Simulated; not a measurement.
## TiC (Fm-3m): in-plane stress against strain, fitted and tested on a withheld row

The database entry behind the starting cell differs from later determinations by our own check (0.1 to 0.3 % short, probably kX units), so it need not match the best structure at ambient conditions.

System: TiC (Fm-3m), 1 C and 1 Ti in the cell. From the study “TiC (Fm-3m) under biaxial strain in the (111) plane”.

Method: DFT PBEsol, scalar-relativistic, plane waves, PAW; PAW set soft_1. Settings shared by all rows: cutoff 420 eV, 16×16×16 k-mesh. The PAW files were made for PBE; the program adapts parts of them to the functional of the run, but their partial waves stay those of PBE, an approximation that was not tested in this session. Only the zone centre was solved, so an instability at another wavevector cannot show here.

Stress is positive in compression; energies are extrapolated to zero smearing, and E0 is that at rest; the edges not held and the atoms are relaxed in each cell; all runs use 16×16×16 k points and Methfessel-Paxton smearing of 0.2 eV.

The table, with one value held back:

| strain (%) | in-plane stress (GPa) |
| --- | --- |
| -4 | 25.78 |
| -3 | 18.65 |
| -2 | ? |
| -1 | 5.71 |
| 0 | 0.00 |
| 1 | -5.28 |
| 2 | -10.24 |
| 3 | -14.94 |
| 4 | -19.34 |

Choose a law, fit it, and give the withheld in-plane stress (strain = -2 %).

**Law.** Hooke's law makes the stress proportional to the strain at first, and higher-order elasticity bends the line, so a cubic is fitted; stress is positive in compression. In symbols, σ = c0 + c1 x + c2 x² + c3 x³, x in %, with in-plane stress in GPa.

**Fit.** Least squares on 8 rows gives c0 = 0.023519, c1 = -5.5143, c2 = 0.2008 and c3 = -0.0080491.

| strain (%) | computed | fit | computed − fit |
| --- | --- | --- | --- |
| -4 | 25.78 | 25.809 | -0.029 |
| -3 | 18.65 | 18.591 | 0.059 |
| -1 | 5.71 | 5.747 | -0.037 |
| 0 | 0.00 | 0.024 | -0.024 |
| 1 | -5.28 | -5.298 | 0.018 |
| 2 | -10.24 | -10.266 | 0.026 |
| 3 | -14.94 | -14.930 | -0.010 |
| 4 | -19.34 | -19.336 | -0.004 |

The slope at zero strain gives a biaxial modulus of −100 c1 = 551 GPa in the (111) plane.

**Prediction.** At strain = -2 % the law predicts 11.920 GPa. The computed value is 11.93 GPa, 0.010 above the prediction (0.1 % of it). The row lies between fitted rows, so this is an interpolation. The miss is smaller than the rms residual of the fit, 0.030.

Wall times in the study that this comes from, which may hold more runs than are used here (PBEsol, TiC, 2 atoms, k-mesh 16×16×16, cutoff 420 eV), all on 4 threads of AMD EPYC 9R45 (Zen 5), shared host:

| run | runs | wall time |
| --- | --- | --- |
| cell relaxation | 10 | 1.1 to 3.7 s each |
| DFPT phonons | 9 | 2.6 to 7.4 s each |

[Hosts, paths, dates, database ids (printed as entryN), source tags and the programs' standing remarks are cut or masked in the printed files.]
